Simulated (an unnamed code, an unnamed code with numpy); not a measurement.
# SnO2: band edges, effective masses and transport, part 2 of 2

Aim: where do the bands of SnO2 have their extrema, how heavy are electrons and holes, and what Seebeck coefficient follows?

unnamed code; DFT PBEsol, scalar-relativistic, plane waves, PAW; PAW set soft_1.

So far. Step 5 (Bands over the whole zone): On this path the gap is indirect, 0.85 eV, with the valence top between X and M and the conduction bottom at Γ. The least direct gap is 0.93 eV. Step 8 (Curvature at the band edges): The refined gap is 0.841 eV, 7 meV under the value on the ground-state mesh, which misses an extremum.

## (9) Transport from the interpolated bands

Boltzmann transport with one relaxation time: doping only moves the chemical potential, and τ drops out of the Seebeck and Hall coefficients.

This step: DFT PBEsol, scalar-relativistic, plane waves, PAW; PAW set soft_1 (unnamed code with numpy post-processing).

Numbers from this step:

```
hole density-of-states mass at 300 K     : 15.5 m_e, all valleys
electron density-of-states mass at 300 K : 0.15 m_e, all valleys; rough where light
gap used                                 : 0.8412 eV
```

Rigid bands, constant relaxation time; rows that the mesh does not resolve are left out; x, y and z agree. Transport, by row:

```
T (K)  doping (cm^-3, + holes)  mu - E_VBM (eV)  S x (uV/K)  sigma/tau x (1/(Ω m s))  kappa_e/tau x (W/(m K s))  S² sigma/tau x (W/(m K² s))  R_H, B along z (cm³/C)  Lorenz number (1e-8 V²/K²)  conductivity mass (m_e)  minority/majority carriers  mean S with tau ~ 1/DOS (uV/K)
  300                 -3.00e20            1.627       -12.8                  3.17e19                    2.28e14                       5.23e9                 -0.0206                        2.39                    0.267                    2.40e-27                            -5.2
  300                  1.00e17           0.2491        1011                  9.67e14                     3.78e9                       9.88e8                      54                         1.3                     2.92                     1.60e-9                           986.5
  300                  1.00e18           0.1896       812.4                  9.67e15                    3.78e10                       6.38e9                     5.4                         1.3                     2.92                    1.60e-11                           788.1
  300                  3.00e18           0.1611       717.7                  2.90e16                    1.13e11                      1.49e10                     1.8                         1.3                     2.92                    1.80e-12                           693.4
  300                  1.00e19             0.13         614                  9.66e16                    3.78e11                      3.64e10                    0.54                         1.3                     2.92                    1.60e-13                           589.7
  300                  3.00e19           0.1015       519.4                  2.90e17                    1.13e12                      7.81e10                    0.18                         1.3                     2.92                    1.80e-14                           495.2
  300                  1.00e20           0.0699       415.8                  9.63e17                    3.78e12                      1.66e11                   0.054                        1.31                     2.93                    1.60e-15                             392
  300                  3.00e20           0.0402       321.5                  2.86e18                    1.14e13                      2.96e11                   0.018                        1.32                     2.95                    1.70e-16                           298.8
  300                  1.00e21           0.0047       219.2                  9.27e18                    3.83e13                      4.45e11                 0.00542                        1.38                     3.04                    1.30e-17                           199.8
  600                 -3.00e20            1.622       -26.9                  3.13e19                    4.49e14                      2.27e10                 -0.0209                        2.39                     0.27                    3.00e-13                            -2.4
  600                 -1.00e20            1.267       -49.7                  1.29e19                    1.82e14                      3.19e10                 -0.0627                        2.35                    0.218                    8.70e-10                           -18.1
  600                 -3.00e18           0.8337      -251.7                  5.02e17                    5.70e12                      3.18e10                   -2.09                        1.89                    0.168                     1.30e-4                          -199.1
  600                 -1.00e18           0.7692      -342.1                  1.69e17                    1.90e12                      1.98e10                   -6.26                        1.87                    0.167                      0.0013                          -288.1
  600                 -1.00e17           0.6528      -519.7                  1.92e16                    3.93e11                       5.19e9                   -55.1                        3.41                        -                        0.11                          -473.9
  600                  1.00e17           0.5396      -211.8                  3.02e15                    1.19e12                       1.35e8                    -249                        65.9                        -                        0.11                          -668.7
  600                  1.00e18           0.4267       817.7                  7.86e15                    5.03e11                       5.25e9                    1.07                        10.7                     3.59                      0.0014                          -754.8
  600                  3.00e18           0.3699       771.9                  2.29e16                    3.14e11                      1.36e10                     1.7                        2.29                     3.69                     1.60e-4                          -148.4
  600                  1.00e19           0.3076       673.9                  7.60e16                    5.80e11                      3.45e10                   0.558                        1.27                     3.71                     1.40e-5                           506.4
  600                  3.00e19           0.2507       579.7                  2.28e17                    1.62e12                      7.66e10                   0.188                        1.18                     3.71                     1.60e-6                           549.4
  600                  1.00e20           0.1881       476.1                  7.58e17                    5.35e12                      1.72e11                  0.0563                        1.18                     3.72                     1.40e-7                             463
  600                  3.00e20           0.1302       381.5                  2.26e18                    1.61e13                      3.29e11                  0.0188                        1.18                     3.74                     1.50e-8                           370.2
  600                  1.00e21           0.0642       278.1                  7.39e18                    5.38e13                      5.72e11                 0.00563                        1.21                     3.81                     1.30e-9                           268.1
  900                 -3.00e20            1.614       -40.5                  3.09e19                    6.53e14                      5.06e10                  -0.021                        2.35                    0.273                     1.90e-8                            -4.6
  900                 -1.00e20            1.256       -73.4                  1.27e19                    2.57e14                      6.85e10                 -0.0629                        2.24                    0.221                     5.90e-6                             -31
  900                 -3.00e19             1.02      -133.7                  4.37e18                    8.09e13                      7.81e10                   -0.21                        2.06                    0.194                     4.10e-4                           -82.3
  900                 -1.00e19           0.8841      -208.8                  1.55e18                    2.77e13                      6.77e10                  -0.626                        1.98                    0.183                       0.007                          -153.2
  900                 -3.00e18           0.7778        -294                  5.19e17                    1.15e13                      4.49e10                   -1.91                        2.46                        -                       0.085                          -263.6
  900                 -1.00e18           0.7175      -338.4                  2.59e17                    1.02e13                      2.97e10                   -3.81                        4.36                        -                        0.38                          -331.6
  900                 -1.00e17           0.6828      -348.3                  1.73e17                    1.18e13                      2.10e10                   -5.59                        7.59                        -                         0.9                          -369.5
  900                  1.00e17           0.6749      -346.9                  1.58e17                    1.24e13                      1.90e10                   -6.07                        8.74                        -                         0.9                          -377.9
  900                  1.00e18           0.6411      -314.9                  1.10e17                    1.61e13                      1.09e10                   -8.27                        16.3                        -                        0.38                          -419.9
  900                  3.00e18           0.5859      -107.2                  7.06e16                    2.36e13                       8.12e8                   -9.82                        37.1                        -                       0.093                          -478.6
  900                  1.00e19           0.4993       444.1                  8.12e16                    2.06e13                      1.60e10                   -2.14                        28.2                     3.51                        0.01                          -558.9
  900                  3.00e19           0.4147         575                  1.98e17                    9.95e12                      6.56e10                  0.0358                        5.57                     4.27                      0.0011                          -534.7
  900                  1.00e20            0.321         504                  6.43e17                    8.36e12                      1.63e11                  0.0518                        1.45                     4.38                     1.00e-4                           -48.8
  900                  3.00e20           0.2348       412.3                  1.92e18                    1.84e13                      3.26e11                  0.0185                        1.07                     4.41                     1.10e-5                           310.2
  900                  1.00e21           0.1378       308.9                  6.29e18                    5.88e13                      6.00e11                 0.00557                        1.04                     4.48                     9.70e-7                             297
```

Mean of the diagonal. Seebeck coefficient against p-type doping:

```csv
p-type doping (cm^-3),300 K (μV/K),600 K (μV/K),900 K (μV/K)
1.0e17,1011,-212,-347
1.0e18,812,818,-315
3.0e18,718,772,-107
1.0e19,614,674,444
3.0e19,519,580,575
1.0e20,416,476,504
3.0e20,322,382,412
1.0e21,219,278,309
```

The density of states has structure finer than the step of the table below, so its rows give means over 0.1 eV, whole bins alone (the curve runs from -1.5 to 2.34 eV). Peaks (eV: height): -1.02: 23.6, -0.48: 16.1, -0.18: 18.7, -0.06: 14.6.

The density of states by energy, zero at the valence-band maximum; means over each step:

```csv
energy (eV),density of states (states/eV/cell)
-1.4,8.46
-1.3,8.24
-1.2,13.1
-1.1,13.6
-1.0,19.0
-0.9,10.4
-0.8,4.51
-0.7,3.60
-0.6,10.6
-0.5,12.5
-0.4,11.7
-0.3,10.7
-0.2,14.8
-0.1,13.2
0.0,4.41
0.1,0
0.2,0
0.3,0
0.4,0
0.5,0
0.6,0
0.7,0
0.8,4.0e-4
0.9,0.0121
1.0,0.0260
1.1,0.0352
1.2,0.0449
1.3,0.0582
1.4,0.0670
1.5,0.0824
1.6,0.0939
1.7,0.109
1.8,0.126
1.9,0.144
2.0,0.167
2.1,0.180
2.2,0.210
```

The hot, lightly doped rows show conduction by both carriers. Its onset is set by the gap, which a semilocal level does not get right.

Settings: bands on 8×8×8 points, 295 star functions (5 a point), sums on 50×50×50; no shift of the gap.

The thermal density-of-states mass of electrons, 0.15 mₑ, differs from 0.13 mₑ from the curvature and the valley count: higher valleys or non-parabolic bands add states within kT.

## (10) Results

```
gap                                                      : 0.841 eV, indirect
valence-band maximum                                     : k = (0, 0.13, 0.39)
conduction-band minimum                                  : Γ
electron masses (mₑ)                                     : 0.131, 0.131, 0.131
hole masses (mₑ)                                         : 1.5, 1.83, 7.91
hole valleys                                             : 12
Seebeck coefficient at 300 K, p-type 1e19 cm⁻³ (x, y, z) : 614, 614, 614 µV/K
```

What this shows: SnO2 has an indirect gap of 0.84 eV at this level, from k = (0, 0.13, 0.39) to Γ, with conductivity masses of 0.13 mₑ (from the curvature) for electrons and 2.2 mₑ for holes. The conduction valley is nearly isotropic. At low doping and high temperature, carriers excited across this gap cut the Seebeck coefficient and raise the Lorenz number. Between 1e17 and 1e18 cm⁻³ the Seebeck coefficient of holes falls by 198 µV/K, the (k/e) ln 10 = 198 µV/K a decade of a non-degenerate gas. At 300 K and 1e18 cm⁻³ the holes give a Lorenz number of 1.30e-8 V²/K², against 1.86e-8 for one parabolic band: bands that are flat along one direction or narrow against kT pull it down (1.49e-8 in two dimensions). Semilocal functionals usually give gaps that are too small, and light masses that are too light along with them. Spin–orbit coupling is left out, which can shift and split bands of the heavier elements. The PAW files were made for PBE, whichever functional acts on the valence electrons.

Wall times in the study that this comes from, which may hold more runs than are used here (unnamed code, PBEsol, SnO2, 12 atoms, cutoff 600 eV), all on 8 threads of Arm Neoverse V1, shared host:

| run | k-mesh | dense mesh | runs | wall time |
| --- | --- | --- | --- | --- |
| SCF | 4×4×4 | – | 1 | 2.6 s |
| cell relaxation | 6×6×6 | – | 2 | 13 to 17 s each |
| SCF, dense-mesh levels and bands, from a saved state | 6×6×6 | 8×8×8 | 1 | 13 s |
| SCF and states at listed k-points, from a saved state | 6×6×6 | – | 3 | 7 to 18 s each |

Each time is that of one step. Some steps read the files of earlier runs, which need not all be listed here.

[Launcher and loader lines and one remark on files are left out of these logs.]

[Logs are printed without paths, hosts, clocks, repeated set-up lines and the standing remarks that a program may print on its own settings, such as how far it seeks lower states.]

[Hosts, paths, dates, database ids (printed as entryN), source tags and the programs' standing remarks are cut or masked in the printed files.]
